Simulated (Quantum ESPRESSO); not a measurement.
# Magnetic state of MnPd from several starts

A self-consistent run ends on one state, which hangs on the start. Several orders of MnPd are started in Quantum ESPRESSO and their energies compared.

Program: Quantum ESPRESSO 7.5. Level of theory: PBEsol; plane waves with GBRV 1.5 PBEsol potentials, no spin-orbit coupling. Results are calculated unless marked as measured.

### 1. Starting point

The structure is tetragonal, space group P4/mmm (No. 123). The conventional cell has a = 2.877 Å, b = 2.877 Å, c = 3.585 Å, α = 90.00°, β = 90.00°, γ = 90.00°. Nearest to Mn lie 8 Pd at 2.71 Å and 4 Mn at 2.88 Å. Nearest to Pd lie 8 Mn at 2.71 Å and 4 Pd at 2.88 Å. Farther neighbours are not listed.

The cell comes from the Crystallography Open Database.

### 2. Run 1 (ferro +)

The signs are those of the starting moments on the seeded atoms, the atoms that are given a moment.

pw.in reads:

```
&CONTROL
  calculation = 'scf'
  prefix = 'pwscf'
  outdir = './tmp'
  pseudo_dir = './pseudo'
  disk_io = 'nowf'
/
&SYSTEM
  ibrav = 0
  nat = 2
  ntyp = 2
  ecutwfc = 40
  ecutrho = 280
  nbnd = 24
  occupations = 'smearing'
  smearing = 'fd'
  degauss = 0.00734986
  nspin = 2
  starting_magnetization(1) = 0.2333
  starting_magnetization(2) = 0
/
&ELECTRONS
  conv_thr = 4d-09
  electron_maxstep = 150
  mixing_beta = 0.3
/
ATOMIC_SPECIES
Mn     54.9380 mn_pbesol_v1.5.uspp.F.UPF
Pd    106.4200 pd_pbesol_v1.4.uspp.F.UPF
CELL_PARAMETERS angstrom
   2.8770000000    0.0000000000    0.0000000000
   0.0000000000    2.8770000000    0.0000000000
   0.0000000000    0.0000000000    3.5850000000
ATOMIC_POSITIONS crystal
Mn      0.0000000000    0.0000000000    0.0000000000
Pd      0.5000000000    0.5000000000    0.5000000000
K_POINTS automatic
10 10 10 0 0 0
```

Launch:

```sh
$ OMP_NUM_THREADS=1 mpirun -n 4 pw.x -nk 4 -in pw.in > pw.out
```

What it wrote:

```text
Program PWSCF v.7.5 starts

     Message from routine setup:
     using ibrav=0 with symmetry is DISCOURAGED, use correct ibrav instead

     K-points division:     npool     =       4
     Subspace diagonalization in iterative solution of the eigenvalue problem:

     G-vector sticks info
     --------------------
     sticks:   dense  smooth     PW     G-vecs:    dense   smooth      PW
     Sum         665     373    121                15821     6855    1263

     Using Slab Decomposition

     bravais-lattice index     =            0
     lattice parameter (alat)  =       5.4367  a.u.
     unit-cell volume          =     200.2468 (a.u.)^3
     number of atoms/cell      =            2
     number of atomic types    =            2
     number of electrons       =        31.00
     number of Kohn-Sham states=           24
     kinetic-energy cutoff     =      40.0000  Ry
     charge density cutoff     =     280.0000  Ry
     scf convergence threshold =      4.0E-09
     mixing beta               =       0.3000
     number of iterations used =            8  plain     mixing
     Exchange-correlation= SLA  PW   PSX  PSC
                           (   1   4  10   8   0   0   0)

     celldm(1)=   5.436742  celldm(2)=   0.000000  celldm(3)=   0.000000
     celldm(4)=   0.000000  celldm(5)=   0.000000  celldm(6)=   0.000000

     crystal axes: (cart. coord. in units of alat)
               a(1) = (   1.000000   0.000000   0.000000 )
               a(2) = (   0.000000   1.000000   0.000000 )
               a(3) = (   0.000000   0.000000   1.246090 )

     reciprocal axes: (cart. coord. in units 2 pi/alat)
               b(1) = (  1.000000  0.000000  0.000000 )
               b(2) = (  0.000000  1.000000  0.000000 )
               b(3) = (  0.000000  0.000000  0.802510 )

     PseudoPot. # 1 for Mn read from file:
     mn_pbesol_v1.5.uspp.F.UPF
     Pseudo is Ultrasoft + core correction, Zval = 15.0
     Generated by new atomic code, or converted to UPF format
     Using radial grid of  859 points,  6 beta functions with:
                l(1) =   0
                l(2) =   0
                l(3) =   1
                l(4) =   1
                l(5) =   2
                l(6) =   2
     Q(r) pseudized with  8 coefficients,  rinner =    0.950   0.950   0.950
                                                       0.950   0.950

     PseudoPot. # 2 for Pd read from file:
     pd_pbesol_v1.4.uspp.F.UPF
     Pseudo is Ultrasoft + core correction, Zval = 16.0
     Generated by new atomic code, or converted to UPF format
     Using radial grid of  887 points,  6 beta functions with:
                l(1) =   0
                l(2) =   0
                l(3) =   1
                l(4) =   1
                l(5) =   2
                l(6) =   2
     Q(r) pseudized with  8 coefficients,  rinner =    1.130   1.130   1.130
                                                       1.130   1.130

     atomic species   valence    mass     pseudopotential
     Mn               15.00    54.93800     Mn( 1.00)
     Pd               16.00   106.42000     Pd( 1.00)

     Starting magnetic structure
     atomic species   magnetization
     Mn              0.233
     Pd              0.000

     16 Sym. Ops., with inversion, found

   Cartesian axes

     site n.     atom                  positions (alat units)
         1        Mn     tau(   1) = (   0.0000000   0.0000000   0.0000000  )
         2        Pd     tau(   2) = (   0.5000000   0.5000000   0.6230448  )

     number of k points=   126  Fermi-Dirac smearing, width (Ry)=  0.0073

     Number of k-points >= 100: set verbosity='high' to print them.

     Dense  grid:    15821 G-vectors     FFT dimensions: (  30,  30,  40)

     Smooth grid:     6855 G-vectors     FFT dimensions: (  24,  24,  27)

     Check: negative core charge=   -0.000035
     Generating pointlists ...
     new r_m :   0.3888 (alat units)  2.1136 (a.u.) for type    1
     new r_m :   0.3888 (alat units)  2.1136 (a.u.) for type    2

     Initial potential from superposition of free atoms

     starting charge      29.9999, renormalised to      31.0000

     negative rho (up, down):  3.995E-02 4.003E-02
     Starting wfcs are   25 randomized atomic wfcs

     Self-consistent Calculation

     iteration #  1     ecut=    40.00 Ry     beta= 0.30
     Davidson diagonalization with overlap
     ethr =  1.00E-02,  avg # of iterations =  4.2

     negative rho (up, down):  3.947E-02 3.954E-02

     total energy              =    -408.67211466 Ry
     estimated scf accuracy    <       4.24218200 Ry

     total magnetization       =     2.53 Bohr mag/cell
     absolute magnetization    =     2.69 Bohr mag/cell

     iteration #  2     ecut=    40.00 Ry     beta= 0.30
     Davidson diagonalization with overlap
     ethr =  1.00E-02,  avg # of iterations =  2.0

     negative rho (up, down):  4.006E-02 4.011E-02

     total energy              =    -409.19510309 Ry
     estimated scf accuracy    <       3.85808139 Ry

     total magnetization       =     2.53 Bohr mag/cell
     absolute magnetization    =     2.57 Bohr mag/cell

     iteration #  3     ecut=    40.00 Ry     beta= 0.30
     Davidson diagonalization with overlap
     ethr =  1.00E-02,  avg # of iterations =  1.3

     negative rho (up, down):  4.023E-02 4.010E-02

     total energy              =    -409.69974771 Ry
     estimated scf accuracy    <       0.14005593 Ry

     total magnetization       =     4.02 Bohr mag/cell
     absolute magnetization    =     4.05 Bohr mag/cell

     [... further iterations left out ...]

     iteration #  9     ecut=    40.00 Ry     beta= 0.30
     Davidson diagonalization with overlap
     ethr =  3.35E-07,  avg # of iterations =  1.3

     negative rho (up, down):  4.096E-02 4.053E-02

     total energy              =    -409.73237012 Ry
     estimated scf accuracy    <       0.00002605 Ry

     total magnetization       =     4.35 Bohr mag/cell
     absolute magnetization    =     4.42 Bohr mag/cell

     iteration # 10     ecut=    40.00 Ry     beta= 0.30
     Davidson diagonalization with overlap
     ethr =  8.40E-08,  avg # of iterations =  1.5

     negative rho (up, down):  4.095E-02 4.052E-02

     total energy              =    -409.73237303 Ry
     estimated scf accuracy    <       0.00000549 Ry

     total magnetization       =     4.35 Bohr mag/cell
     absolute magnetization    =     4.43 Bohr mag/cell

     iteration # 11     ecut=    40.00 Ry     beta= 0.30
     Davidson diagonalization with overlap
     ethr =  1.77E-08,  avg # of iterations =  1.1

     negative rho (up, down):  4.095E-02 4.052E-02

     total energy              =    -409.73237379 Ry
     estimated scf accuracy    <       0.00000004 Ry

     total magnetization       =     4.35 Bohr mag/cell
     absolute magnetization    =     4.43 Bohr mag/cell

     iteration # 12     ecut=    40.00 Ry     beta= 0.30
     Davidson diagonalization with overlap
     ethr =  1.41E-10,  avg # of iterations =  2.1

     negative rho (up, down):  4.095E-02 4.052E-02

     Magnetic moment per site  (integrated on atomic sphere of radius R)
     atom   1 (R=0.389)  charge= 13.5403  magn=  3.8732
     atom   2 (R=0.389)  charge= 14.3814  magn=  0.3552

     End of self-consistent calculation

     Number of k-points >= 100: set verbosity='high' to print the bands.

     the Fermi energy is    16.7113 ev

!    total energy              =    -409.73237382 Ry
     estimated scf accuracy    <          3.6E-09 Ry
     smearing contrib. (-TS)   =      -0.00228703 Ry
     internal energy E=F+TS    =    -409.73008680 Ry

     The total energy is F=E-TS. E is the sum of the following terms:
     one-electron contribution =    -146.14878517 Ry
     hartree contribution      =      92.98088101 Ry
     xc contribution           =     -57.54979753 Ry
     ewald contribution        =    -299.01238511 Ry

     total magnetization       =     4.35 Bohr mag/cell
     absolute magnetization    =     4.43 Bohr mag/cell

     convergence has been achieved in  12 iterations

=------------------------------------------------------------------------------=
   JOB DONE.
=------------------------------------------------------------------------------=
```

Wall time 23 s (4 MPI ranks of Arm Neoverse V1, shared host); peak memory 0.34 GiB.

Spin moment in the atom's sphere by atom:

```
atom  spin moment in the atom's sphere (μB)
 Mn1                                   3.87
 Pd2                                   0.36
```

This step gave:

```yaml
smearing_term_ts: 0.03112 eV
magnetization: 4.348 μB
absolute_magnetization: 4.426 μB
final_state: ferromagnetic
```

### 3. Run 2 (antiferro q=(0,1/2,0) +−)

This order needs a doubled cell of 4 atoms. The wavevector q is in fractions of the reciprocal vectors of the crystal's primitive cell, as the cells of these inputs are built from it; moments change sign between cells as cos(2π q·R).

pw.in reads:

```
&CONTROL
  calculation = 'scf'
  prefix = 'pwscf'
  outdir = './tmp'
  pseudo_dir = './pseudo'
  disk_io = 'nowf'
/
&SYSTEM
  ibrav = 0
  nat = 4
  ntyp = 3
  ecutwfc = 40
  ecutrho = 280
  nbnd = 41
  occupations = 'smearing'
  smearing = 'fd'
  degauss = 0.00734986
  nspin = 2
  starting_magnetization(1) = 0.2333
  starting_magnetization(2) = -0.2333
  starting_magnetization(3) = 0
/
&ELECTRONS
  conv_thr = 8d-09
  electron_maxstep = 150
  mixing_beta = 0.3
/
ATOMIC_SPECIES
Mn1    54.9380 mn_pbesol_v1.5.uspp.F.UPF
Mn2    54.9380 mn_pbesol_v1.5.uspp.F.UPF
Pd    106.4200 pd_pbesol_v1.4.uspp.F.UPF
CELL_PARAMETERS angstrom
   2.8770000000    0.0000000000    0.0000000000
   0.0000000000    5.7540000000    0.0000000000
   0.0000000000    0.0000000000    3.5850000000
ATOMIC_POSITIONS crystal
Mn1     0.0000000000    0.0000000000    0.0000000000
Mn2     0.0000000000    0.5000000000    0.0000000000
Pd      0.5000000000    0.2500000000    0.5000000000
Pd      0.5000000000    0.7500000000    0.5000000000
K_POINTS automatic
10 5 10 0 0 0
```

What it wrote:

```text
[banner, memory and clock lines left out]
Program PWSCF v.7.5 starts

     Message from routine setup:
     using ibrav=0 with symmetry is DISCOURAGED, use correct ibrav instead

     bravais-lattice index     =            0
     lattice parameter (alat)  =       5.4367  a.u.
     unit-cell volume          =     400.4935 (a.u.)^3
     number of atoms/cell      =            4
     number of atomic types    =            3
     number of electrons       =        62.00
     number of Kohn-Sham states=           41
     kinetic-energy cutoff     =      40.0000  Ry
     charge density cutoff     =     280.0000  Ry
     scf convergence threshold =      8.0E-09
     mixing beta               =       0.3000
     number of iterations used =            8  plain     mixing
     Exchange-correlation= SLA  PW   PSX  PSC
                           (   1   4  10   8   0   0   0)

     celldm(1)=   5.436742  celldm(2)=   0.000000  celldm(3)=   0.000000
     celldm(4)=   0.000000  celldm(5)=   0.000000  celldm(6)=   0.000000

     crystal axes: (cart. coord. in units of alat)
               a(1) = (   1.000000   0.000000   0.000000 )
               a(2) = (   0.000000   2.000000   0.000000 )
               a(3) = (   0.000000   0.000000   1.246090 )

     reciprocal axes: (cart. coord. in units 2 pi/alat)
               b(1) = (  1.000000  0.000000  0.000000 )
               b(2) = (  0.000000  0.500000  0.000000 )
               b(3) = (  0.000000  0.000000  0.802510 )

     PseudoPot. # 1 for Mn read from file:
     mn_pbesol_v1.5.uspp.F.UPF
     Pseudo is Ultrasoft + core correction, Zval = 15.0

     PseudoPot. # 2 for Mn read from file:
     mn_pbesol_v1.5.uspp.F.UPF
     Pseudo is Ultrasoft + core correction, Zval = 15.0

     PseudoPot. # 3 for Pd read from file:
     pd_pbesol_v1.4.uspp.F.UPF
     Pseudo is Ultrasoft + core correction, Zval = 16.0

     atomic species   valence    mass     pseudopotential
     Mn1              15.00    54.93800     Mn( 1.00)
     Mn2              15.00    54.93800     Mn( 1.00)
     Pd               16.00   106.42000     Pd( 1.00)

     Starting magnetic structure
     atomic species   magnetization
     Mn1             0.233
     Mn2            -0.233
     Pd              0.000

      8 Sym. Ops., with inversion, found

   Cartesian axes

     site n.     atom                  positions (alat units)
         1        Mn1    tau(   1) = (   0.0000000   0.0000000   0.0000000  )
         2        Mn2    tau(   2) = (   0.0000000   1.0000000   0.0000000  )
         3        Pd     tau(   3) = (   0.5000000   0.5000000   0.6230448  )
         4        Pd     tau(   4) = (   0.5000000   1.5000000   0.6230448  )

     number of k points=   108  Fermi-Dirac smearing, width (Ry)=  0.0073

     Number of k-points >= 100: set verbosity='high' to print them.

     Dense  grid:    31645 G-vectors     FFT dimensions: (  30,  60,  40)

     Smooth grid:    13657 G-vectors     FFT dimensions: (  24,  45,  27)

     Check: negative core charge=   -0.000035
     Generating pointlists ...
     new r_m :   0.3888 (alat units)  2.1136 (a.u.) for type    1
     new r_m :   0.3888 (alat units)  2.1136 (a.u.) for type    2
     new r_m :   0.3888 (alat units)  2.1136 (a.u.) for type    3

     Initial potential from superposition of free atoms

     starting charge      59.9998, renormalised to      62.0000

     negative rho (up, down):  7.998E-02 7.998E-02
     Starting wfcs are   50 randomized atomic wfcs

     Self-consistent Calculation

     iteration #  1     ecut=    40.00 Ry     beta= 0.30
     Davidson diagonalization with overlap
     ethr =  1.00E-02,  avg # of iterations =  2.1

     negative rho (up, down):  7.903E-02 7.903E-02

     total energy              =    -817.53997956 Ry
     estimated scf accuracy    <       8.06173658 Ry

     total magnetization       =    -0.00 Bohr mag/cell
     absolute magnetization    =     5.58 Bohr mag/cell

     iteration #  2     ecut=    40.00 Ry     beta= 0.30
     Davidson diagonalization with overlap
     ethr =  1.00E-02,  avg # of iterations =  2.0

     negative rho (up, down):  8.016E-02 8.016E-02

     total energy              =    -818.48487669 Ry
     estimated scf accuracy    <       7.21999081 Ry

     total magnetization       =     0.00 Bohr mag/cell
     absolute magnetization    =     5.25 Bohr mag/cell

     [... further iterations left out ...]

     iteration # 13     ecut=    40.00 Ry     beta= 0.30
     Davidson diagonalization with overlap
     ethr =  2.16E-10,  avg # of iterations =  2.1

     negative rho (up, down):  8.146E-02 8.146E-02

     total energy              =    -819.48266497 Ry
     estimated scf accuracy    <       0.00000002 Ry

     total magnetization       =    -0.00 Bohr mag/cell
     absolute magnetization    =     8.22 Bohr mag/cell

     iteration # 14     ecut=    40.00 Ry     beta= 0.30
     Davidson diagonalization with overlap
     ethr =  3.07E-11,  avg # of iterations =  2.1

     negative rho (up, down):  8.146E-02 8.146E-02

     Magnetic moment per site  (integrated on atomic sphere of radius R)
     atom   1 (R=0.389)  charge= 13.5394  magn=  3.8342
     atom   2 (R=0.389)  charge= 13.5394  magn= -3.8342
     atom   3 (R=0.389)  charge= 14.3791  magn=  0.0000
     atom   4 (R=0.389)  charge= 14.3791  magn=  0.0000

     End of self-consistent calculation

     Number of k-points >= 100: set verbosity='high' to print the bands.

     the Fermi energy is    16.6638 ev

!    total energy              =    -819.48266498 Ry
     estimated scf accuracy    <          2.1E-09 Ry
     smearing contrib. (-TS)   =      -0.00442334 Ry
     internal energy E=F+TS    =    -819.47824165 Ry

     The total energy is F=E-TS. E is the sum of the following terms:
     one-electron contribution =    -292.19492240 Ry
     hartree contribution      =     185.79825354 Ry
     xc contribution           =    -115.05680257 Ry
     ewald contribution        =    -598.02477022 Ry

     total magnetization       =    -0.00 Bohr mag/cell
     absolute magnetization    =     8.22 Bohr mag/cell

     convergence has been achieved in  14 iterations
```

Run time: 88 s. Hardware: 4 MPI ranks; peak memory 0.59 GiB.

Spin moment in the atom's sphere by atom:

```
atom  spin moment in the atom's sphere (μB)
 Mn1                                   3.83
 Mn2                                  -3.83
 Pd3                                   0.00
 Pd4                                   0.00
```

Numbers from this step:

| Item | Value |
| --- | --- |
| smearing term TS | 0.06018 eV |
| magnetization | 0 μB |
| absolute magnetization | 8.223 μB |
| final state | antiferromagnetic |

### 4. Run 3, typed as antiferro q=(0,0,1/2) +−

This order needs a doubled cell of 4 atoms.

pw.in, as its differences from that of step 3:

```diff
@@ -33,10 +33,10 @@
    2.8770000000    0.0000000000    0.0000000000
-   0.0000000000    5.7540000000    0.0000000000
-   0.0000000000    0.0000000000    3.5850000000
+   0.0000000000    2.8770000000    0.0000000000
+   0.0000000000    0.0000000000    7.1700000000
 ATOMIC_POSITIONS crystal
 Mn1     0.0000000000    0.0000000000    0.0000000000
-Mn2     0.0000000000    0.5000000000    0.0000000000
-Pd      0.5000000000    0.2500000000    0.5000000000
-Pd      0.5000000000    0.7500000000    0.5000000000
+Mn2     0.0000000000    0.0000000000    0.5000000000
+Pd      0.5000000000    0.5000000000    0.2500000000
+Pd      0.5000000000    0.5000000000    0.7500000000
 K_POINTS automatic
-10 5 10 0 0 0
+10 10 5 0 0 0
```

What it wrote:

```text
     [... lines left out ...]
Program PWSCF v.7.5 starts
     [... lines left out ...]
     number of atoms/cell      =            4
     [... lines left out ...]
     number of electrons       =        62.00
     number of Kohn-Sham states=           41
     kinetic-energy cutoff     =      40.0000  Ry
     charge density cutoff     =     280.0000  Ry
     scf convergence threshold =      8.0E-09
     [... lines left out ...]
     16 Sym. Ops., with inversion, found
     [... lines left out ...]
     number of k points=    63  Fermi-Dirac smearing, width (Ry)=  0.0073
     [... lines left out ...]
     iteration # 14     ecut=    40.00 Ry     beta= 0.30
     [... lines left out ...]
     Magnetic moment per site  (integrated on atomic sphere of radius R)
     atom   1 (R=0.389)  charge= 13.5408  magn=  3.8653
     atom   2 (R=0.389)  charge= 13.5412  magn= -3.8654
     atom   3 (R=0.389)  charge= 14.3831  magn=  0.0000
     atom   4 (R=0.389)  charge= 14.3831  magn=  0.0000
     [... lines left out ...]
     the Fermi energy is    16.7706 ev
!    total energy              =    -819.46267986 Ry
     estimated scf accuracy    <          5.0E-09 Ry
     smearing contrib. (-TS)   =      -0.00673146 Ry
     [... lines left out ...]
     total magnetization       =     0.00 Bohr mag/cell
     absolute magnetization    =     8.31 Bohr mag/cell
     convergence has been achieved in  14 iterations
```

Elapsed: 56 s, on 4 MPI ranks; peak memory 0.49 GiB; 3.7 min of CPU time.

Spin moment in the atom's sphere by atom:

| atom | spin moment in the atom's sphere (μB) |
| --- | --- |
| Mn1 | 3.87 |
| Mn2 | -3.87 |
| Pd3 | 0.00 |
| Pd4 | 0.00 |

This step gave:

| Property | Result |
| --- | --- |
| smearing term TS | 0.09159 eV |
| magnetization | 0 μB |
| absolute magnetization | 8.314 μB |
| final state | antiferromagnetic |

[end of part 1 of 2]

[Logs and program files are shortened in this print: banners, set-up blocks, solver, clock and traceback lines can be left out without a mark of their own.]

[Logs are printed without paths, hosts, clocks, repeated set-up lines and the standing remarks that a program may print on its own settings, such as how far it seeks lower states.]

[Hosts, paths, dates, database ids (printed as entryN), source tags and the programs' standing remarks are cut or masked in the printed files.]

[Where a cell is said to come from a database of computed structures, the database is the Materials Project.]
